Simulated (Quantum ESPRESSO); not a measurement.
**AlAs under biaxial strain, [001] free**

How do the gap, the valleys and the masses of AlAs change in a film strained to its substrate, grown along [001]? The cell was relaxed beforehand at this level; its volume lies 3.6 % over that of the starting entry.

Main program and level: Quantum ESPRESSO 7.5; DFT PBE, spin-orbit coupling, plane waves, PseudoDojo fully relativistic norm-conserving pseudopotentials, table fr-pbe-0.4-standard.

This is a report of a sequence of runs, with most program output left out.

### 1. Set-up

The structure is cubic, space group F-43m (No. 216). Conventional cell: a = 5.728 Å, b = 5.728 Å, c = 5.728 Å, α = 90.00°, β = 90.00°, γ = 90.00°. Nearest to Al lie 4 As at 2.48 Å. As has 4 Al at 2.48 Å nearest. Farther neighbours are not listed.

### 2. Ground state

The ground state of the cell from which the strained cells are made.

Input file scf.in:

```
&CONTROL
  calculation = 'scf'
  prefix      = 'x'
  outdir      = './tmp'
  pseudo_dir  = './pseudo'
  tprnfor     = .true.
  tstress     = .true.
/
&SYSTEM
  ibrav       = 0
  nat         = 2
  ntyp        = 2
  ecutwfc     = 84.0
  occupations = 'fixed'
  nbnd        = 22
  noncolin    = .true.
  lspinorb    = .true.
/
&ELECTRONS
  conv_thr         = 1.0d-12
  mixing_beta      = 0.7
  electron_maxstep = 100
/
ATOMIC_SPECIES
 Al     26.9815  Al.upf
 As     74.9216  As.upf
CELL_PARAMETERS angstrom
     0.000000000    2.864175691    2.864175691
     2.864175691    0.000000000    2.864175691
     2.864175691    2.864175691    0.000000000
ATOMIC_POSITIONS crystal
 Al     0.000000000   0.000000000   0.000000000
 As     0.750000000   0.750000000   0.750000000
K_POINTS automatic
 6 6 6 0 0 0
```

Started as:

```
OMP_NUM_THREADS=1 mpirun -n 4 pw.x -nk 4 -in scf.in > scf.out
```

Elapsed: 35 s, on 4 MPI ranks of Intel Xeon at 2.80GHz (Skylake/Cascade Lake), shared host; peak memory 0.16 GiB; 2.3 min of CPU time.

This step gave:

```yaml
free_energy: -2949.5672 eV
energy_per_atom: -1474.7836 eV
volume_per_atom: 23.50 Å³
pressure: 0.02700 GPa
gap_on_the_ground_state_mesh: 1.398 eV
```

At this level the gap is 1.40 eV on the k-mesh of the self-consistent run, which can miss the band edges.

### 3. Cell, strain +0 %

The unstrained member of the series.

scf.in, as its differences from that of step 2:

```diff
@@ -13,4 +13,5 @@
   ecutwfc     = 84.0
-  occupations = 'fixed'
-  nbnd        = 22
+  occupations = 'smearing'
+  smearing    = 'gaussian'
+  degauss     = 0.001
   noncolin    = .true.
@@ -19,3 +20,3 @@
 &ELECTRONS
-  conv_thr         = 1.0d-12
+  conv_thr         = 1.0d-10
   mixing_beta      = 0.7
@@ -27,4 +28,4 @@
 CELL_PARAMETERS angstrom
-     0.000000000    2.864175691    2.864175691
-     2.864175691    0.000000000    2.864175691
+     0.000000000    2.864175691    2.864672148
+     2.864175691    0.000000000    2.864672148
      2.864175691    2.864175691    0.000000000
```

The job ended after 61 s (4 MPI ranks; peak memory 0.17 GiB).

The pressure is 0.01 GPa.

The run ends at a pressure of 0.01 GPa.

### 4. Band edges, strain +0 %

Central differences along 13 directions give the curvature at each extremum. Two step lengths are used, which the caption names.

Input file bands.in:

```
&CONTROL
  verbosity = 'high'
  calculation = 'bands'
  prefix      = 'x'
  outdir      = './tmp'
  pseudo_dir  = './pseudo'
/
&SYSTEM
  nbnd = 34
  ibrav       = 0
  nat         = 2
  ntyp        = 2
  ecutwfc     = 84.0
  occupations = 'smearing'
  smearing    = 'gaussian'
  degauss     = 0.001
  noncolin    = .true.
  lspinorb    = .true.
/
&ELECTRONS
  diago_full_acc = .true.
  diago_thr_init = 1.0d-9
  conv_thr         = 1.0d-10
  mixing_beta      = 0.7
  electron_maxstep = 100
/
ATOMIC_SPECIES
 Al     26.9815  Al.upf
 As     74.9216  As.upf
CELL_PARAMETERS angstrom
     0.000000000    2.864175691    2.864672148
     2.864175691    0.000000000    2.864672148
     2.864175691    2.864175691    0.000000000
ATOMIC_POSITIONS crystal
 Al     0.000000000   0.000000000   0.000000000
 As     0.750000000   0.750000000   0.750000000
K_POINTS crystal
 212
   0.000000000 -0.500000000 -0.500000000 1
   0.000000000 -0.481766091 -0.481766091 1
   0.018233909 -0.500000000 -0.481766091 1
   0.018237069 -0.481762931 -0.500000000 1
   0.012893321 -0.487106679 -0.474213359 1
  -0.012893321 -0.487106679 -0.500000000 1
   0.012895555 -0.474211124 -0.487106679 1
  -0.012895555 -0.500002235 -0.487106679 1
      [... 204 more points cut here ...]
```

Started as:

```
OMP_NUM_THREADS=1 mpirun -n 4 pw.x -nk 4 -in bands.in > bands.out
```

Elapsed: 5.2 min, on 4 MPI ranks; peak memory 0.09 GiB.

Principal masses from central differences at 0.008 and 0.03 1/Å; none where several bands meet, where no mass tensor could be fitted or where the gap at the point is too small for a parabola; 0.04 and 0.08 1/Å away from Γ, extrapolated to zero step, since the plane-wave count jumps with k; further search points (duplicates, points on the flank of a listed extremum, points without a mass tensor) are left out. Band extrema:

```
      band        point  k1   k2   k3  valleys in the zone  degeneracy  E - E_VBM (eV)  direct gap there (eV)  m1 (m_e)  m2 (m_e)  m3 (m_e)  DOS mass of one valley (m_e)  conductivity mass (m_e)  non-parabolicity (1/eV)
conduction  (0,0.5,0.5)   0  0.5  0.5                    3           2           1.398                  3.528     0.243     0.243     0.896                         0.375                    0.321                        -
conduction            Γ   0    0    0                    1           2           1.671                  1.671     0.102     0.102     0.102                         0.102                    0.102                     0.69
   valence            Γ   0    0    0                    1           4               0                  1.671         -         -         -                             -                        -                        -
```

The gap is 1.398 eV.

### 5. Cell, strain -0.5 %

The strain in the plane is imposed. The free axis is adjusted in a few runs until its stress vanishes, with the ions relaxed where symmetry leaves them free; the last run is shown.

The cell differs from the one that the last finished run ended in (c 4.051 → 4.030 Å, γ 60.0 → 59.7°).

scf.in, as its differences from that of step 3:

```diff
@@ -28,5 +28,5 @@
 CELL_PARAMETERS angstrom
-     0.000000000    2.864175691    2.864672148
-     2.864175691    0.000000000    2.864672148
-     2.864175691    2.864175691    0.000000000
+     0.000000000    2.849854813    2.878227038
+     2.849854813    0.000000000    2.878227038
+     2.849854813    2.849854813    0.000000000
 ATOMIC_POSITIONS crystal
```

Started as:

```
OMP_NUM_THREADS=1 mpirun -n 4 pw.x -nk 4 -in scf.in > scf.out
```

It took 51 s on 4 MPI ranks; peak memory 0.17 GiB.

With a free strain of +0.49 %, built into this cell, the stress on the free axis is gone.

### 6. Band edges, strain -0.5 %

Input file bands.in:

```
&CONTROL
  verbosity = 'high'
  calculation = 'bands'
  prefix      = 'x'
  outdir      = './tmp'
  pseudo_dir  = './pseudo'
/
&SYSTEM
  nbnd = 34
  ibrav       = 0
  nat         = 2
  ntyp        = 2
  ecutwfc     = 84.0
  occupations = 'smearing'
  smearing    = 'gaussian'
  degauss     = 0.001
  noncolin    = .true.
  lspinorb    = .true.
/
&ELECTRONS
  diago_full_acc = .true.
  diago_thr_init = 1.0d-9
  conv_thr         = 1.0d-10
  mixing_beta      = 0.7
  electron_maxstep = 100
/
ATOMIC_SPECIES
 Al     26.9815  Al.upf
 As     74.9216  As.upf
CELL_PARAMETERS angstrom
     0.000000000    2.849854813    2.878227038
     2.849854813    0.000000000    2.878227038
     2.849854813    2.849854813    0.000000000
ATOMIC_POSITIONS crystal
 Al     0.000000000   0.000000000   0.000000000
 As     0.750000000   0.750000000   0.750000000
K_POINTS crystal
 212
   0.000000000  0.500000000  0.500000000 1
   0.000000000  0.518142739  0.518142739 1
   0.018142739  0.500000000  0.518142739 1
   0.018323362  0.518323362  0.500000000 1
   0.012828854  0.512828854  0.525657708 1
  -0.012828854  0.512828854  0.500000000 1
   0.012956574  0.525785428  0.512828854 1
  -0.012956574  0.499872280  0.512828854 1
      [... 204 more points cut here ...]
```

Started as:

```
OMP_NUM_THREADS=1 mpirun -n 4 pw.x -nk 4 -in bands.in > bands.out
```

Run time: 4.4 min. Hardware: 4 MPI ranks; peak memory 0.11 GiB.

Principal masses from central differences at 0.008 and 0.03 1/Å; none where several bands meet, where no mass tensor could be fitted or where the gap at the point is too small for a parabola; 0.04 and 0.08 1/Å away from Γ, extrapolated to zero step, since the plane-wave count jumps with k; none for the valence maximum, since another band lies close below it and the curvature changes within a few kT or between the two step lengths. Band extrema:

```
      band        point   k1   k2   k3  valleys in the zone  degeneracy  E - E_VBM (eV)  direct gap there (eV)  m1 (m_e)  m2 (m_e)  m3 (m_e)  DOS mass of one valley (m_e)  conductivity mass (m_e)  non-parabolicity (1/eV)
conduction  (0,0.5,0.5)    0  0.5  0.5                    2           2           1.357                  3.537     0.243     0.245     0.894                         0.376                    0.322                        -
conduction  (0.5,0.5,0)  0.5  0.5    0                    1           2           1.405                  3.519     0.239     0.239     0.879                         0.369                    0.315                        -
conduction            Γ    0    0    0                    1           2           1.695                  1.695     0.103     0.103     0.104                         0.104                    0.104                     0.68
   valence            Γ    0    0    0                    1           2               0                  1.695         -         -         -                             -                        -                        -
```

The gap is 1.357 eV, -40 meV against the first member of the series.

### 7. Cell, strain +0.5 %

The cell differs from the one that the last finished run ended in (c 4.030 → 4.071 Å, α 60.2 → 59.8°, β 60.2 → 59.8°, γ 59.7 → 60.3°; other edges change by under 0.2 %).

scf.in, as its differences from that of step 5:

```diff
@@ -28,5 +28,5 @@
 CELL_PARAMETERS angstrom
-     0.000000000    2.849854813    2.878227038
-     2.849854813    0.000000000    2.878227038
-     2.849854813    2.849854813    0.000000000
+     0.000000000    2.878496569    2.851375878
+     2.878496569    0.000000000    2.851375878
+     2.878496569    2.878496569    0.000000000
 ATOMIC_POSITIONS crystal
```

Started as:

```
OMP_NUM_THREADS=1 mpirun -n 4 pw.x -nk 4 -in scf.in > scf.out
```

Wall time 55 s (4 MPI ranks); peak memory 0.17 GiB.

With a free strain of -0.45 %, built into this cell, the stress on the free axis is gone.

### 8. Band edges, strain +0.5 %

Input file bands.in:

```
&CONTROL
  verbosity = 'high'
  calculation = 'bands'
  prefix      = 'x'
  outdir      = './tmp'
  pseudo_dir  = './pseudo'
/
&SYSTEM
  nbnd = 34
  ibrav       = 0
  nat         = 2
  ntyp        = 2
  ecutwfc     = 84.0
  occupations = 'smearing'
  smearing    = 'gaussian'
  degauss     = 0.001
  noncolin    = .true.
  lspinorb    = .true.
/
&ELECTRONS
  diago_full_acc = .true.
  diago_thr_init = 1.0d-9
  conv_thr         = 1.0d-10
  mixing_beta      = 0.7
  electron_maxstep = 100
/
ATOMIC_SPECIES
 Al     26.9815  Al.upf
 As     74.9216  As.upf
CELL_PARAMETERS angstrom
     0.000000000    2.878496569    2.851375878
     2.878496569    0.000000000    2.851375878
     2.878496569    2.878496569    0.000000000
ATOMIC_POSITIONS crystal
 Al     0.000000000   0.000000000   0.000000000
 As     0.750000000   0.750000000   0.750000000
K_POINTS crystal
 212
   0.000000000  0.500000000  0.500000000 1
   0.000000000  0.518325078  0.518325078 1
   0.018325078  0.500000000  0.518325078 1
   0.018152423  0.518152423  0.500000000 1
   0.012957787  0.512957787  0.525915574 1
  -0.012957787  0.512957787  0.500000000 1
   0.012835701  0.525793488  0.512957787 1
  -0.012835701  0.500122086  0.512957787 1
      [... 204 more points cut here ...]
```

Started as:

```
OMP_NUM_THREADS=1 mpirun -n 4 pw.x -nk 4 -in bands.in > bands.out
```

Elapsed: 4.6 min, on 4 MPI ranks; peak memory 0.12 GiB; 18 min of CPU time.

Principal masses from central differences at 0.008 and 0.03 1/Å; none where several bands meet, where no mass tensor could be fitted or where the gap at the point is too small for a parabola; 0.04 and 0.08 1/Å away from Γ, extrapolated to zero step, since the plane-wave count jumps with k; none for the valence maximum, since another band lies close below it and the curvature changes within a few kT or between the two step lengths. Band extrema:

```
      band        point   k1   k2   k3  valleys in the zone  degeneracy  E - E_VBM (eV)  direct gap there (eV)  m1 (m_e)  m2 (m_e)  m3 (m_e)  DOS mass of one valley (m_e)  conductivity mass (m_e)  non-parabolicity (1/eV)
conduction  (0,0.5,0.5)    0  0.5  0.5                    2           2           1.405                  3.519     0.241     0.243     0.897                         0.375                     0.32                        -
conduction  (0.5,0.5,0)  0.5  0.5    0                    1           2           1.361                  3.537     0.247     0.247     0.918                         0.383                    0.327                        -
conduction            Γ    0    0    0                    1           2           1.613                  1.613    0.0996       0.1       0.1                           0.1                      0.1                      0.7
   valence            Γ    0    0    0                    1           2               0                  1.613         -         -         -                             -                        -                        -
```

The gap is 1.361 eV, -36 meV against the first member of the series.

### 9. Cell, strain -1 %

The cell differs from the one that the last finished run ended in (c 4.071 → 4.010 Å, α 59.8 → 60.3°, β 59.8 → 60.3°, γ 60.3 → 59.4°; other edges change by under 0.2 %).

scf.in, as its differences from that of step 7:

```diff
@@ -28,5 +28,5 @@
 CELL_PARAMETERS angstrom
-     0.000000000    2.878496569    2.851375878
-     2.878496569    0.000000000    2.851375878
-     2.878496569    2.878496569    0.000000000
+     0.000000000    2.835533934    2.891479534
+     2.835533934    0.000000000    2.891479534
+     2.835533934    2.835533934    0.000000000
 ATOMIC_POSITIONS crystal
```

Started as:

```
OMP_NUM_THREADS=1 mpirun -n 4 pw.x -nk 4 -in scf.in > scf.out
```

Wall time 35 s (4 MPI ranks); peak memory 0.17 GiB; 2.3 min of CPU time.

With a free strain of +0.95 %, built into this cell, the stress on the free axis is gone.

### 10. Band edges, strain -1 %

Input file bands.in:

```
&CONTROL
  verbosity = 'high'
  calculation = 'bands'
  prefix      = 'x'
  outdir      = './tmp'
  pseudo_dir  = './pseudo'
/
&SYSTEM
  nbnd = 34
  ibrav       = 0
  nat         = 2
  ntyp        = 2
  ecutwfc     = 84.0
  occupations = 'smearing'
  smearing    = 'gaussian'
  degauss     = 0.001
  noncolin    = .true.
  lspinorb    = .true.
/
&ELECTRONS
  diago_full_acc = .true.
  diago_thr_init = 1.0d-9
  conv_thr         = 1.0d-10
  mixing_beta      = 0.7
  electron_maxstep = 100
/
ATOMIC_SPECIES
 Al     26.9815  Al.upf
 As     74.9216  As.upf
CELL_PARAMETERS angstrom
     0.000000000    2.835533934    2.891479534
     2.835533934    0.000000000    2.891479534
     2.835533934    2.835533934    0.000000000
ATOMIC_POSITIONS crystal
 Al     0.000000000   0.000000000   0.000000000
 As     0.750000000   0.750000000   0.750000000
K_POINTS crystal
 212
   0.000000000  0.500000000  0.500000000 1
   0.000000000  0.518051570  0.518051570 1
   0.018051570  0.500000000  0.518051570 1
   0.018407730  0.518407730  0.500000000 1
   0.012764387  0.512764387  0.525528775 1
  -0.012764387  0.512764387  0.500000000 1
   0.013016231  0.525780618  0.512764387 1
  -0.013016231  0.499748156  0.512764387 1
      [... 204 more points cut here ...]
```

Started as:

```
OMP_NUM_THREADS=1 mpirun -n 4 pw.x -nk 4 -in bands.in > bands.out
```

It took 3.6 min on 4 MPI ranks; peak memory 0.12 GiB; 14 min of CPU time.

Principal masses from central differences at 0.008 and 0.03 1/Å; none where several bands meet, where no mass tensor could be fitted or where the gap at the point is too small for a parabola; 0.04 and 0.08 1/Å away from Γ, extrapolated to zero step, since the plane-wave count jumps with k; none for the valence maximum, since another band lies close below it and the curvature changes within a few kT or between the two step lengths. Band extrema:

```
      band        point   k1   k2   k3  valleys in the zone  degeneracy  E - E_VBM (eV)  direct gap there (eV)  m1 (m_e)  m2 (m_e)  m3 (m_e)  DOS mass of one valley (m_e)  conductivity mass (m_e)  non-parabolicity (1/eV)
conduction  (0,0.5,0.5)    0  0.5  0.5                    2           2           1.317                  3.546     0.243     0.247     0.893                         0.377                    0.323                        -
conduction  (0.5,0.5,0)  0.5  0.5    0                    1           2           1.411                   3.51     0.235     0.235     0.866                         0.363                     0.31                        -
conduction            Γ    0    0    0                    1           2           1.718                  1.718     0.105     0.105     0.106                         0.105                    0.105                     0.67
   valence            Γ    0    0    0                    1           2               0                  1.718         -         -         -                             -                        -                        -
```

The gap is 1.317 eV, -81 meV against the first member of the series.

### 11. Cell, strain +1 %

The cell differs from the one that the last finished run ended in (c 4.010 → 4.091 Å, α 60.3 → 59.7°, β 60.3 → 59.7°, γ 59.4 → 60.6°; other edges change by under 0.2 %).

scf.in, as its differences from that of step 9:

```diff
@@ -28,5 +28,5 @@
 CELL_PARAMETERS angstrom
-     0.000000000    2.835533934    2.891479534
-     2.835533934    0.000000000    2.891479534
-     2.835533934    2.835533934    0.000000000
+     0.000000000    2.892817448    2.837777214
+     2.892817448    0.000000000    2.837777214
+     2.892817448    2.892817448    0.000000000
 ATOMIC_POSITIONS crystal
```

Started as:

```
OMP_NUM_THREADS=1 mpirun -n 4 pw.x -nk 4 -in scf.in > scf.out
```

The job ended after 44 s (4 MPI ranks; peak memory 0.17 GiB; 2.9 min of CPU time).

With a free strain of -0.92 %, built into this cell, the stress on the free axis is gone.

(Continued in part 2 of 3.)

[Launcher and loader lines and one remark on files are left out of these logs.]

[Logs are printed without paths, hosts, clocks, repeated set-up lines and the standing remarks that a program may print on its own settings, such as how far it seeks lower states.]

[Hosts, paths, dates, database ids (printed as entryN), source tags and the programs' standing remarks are cut or masked in the printed files.]
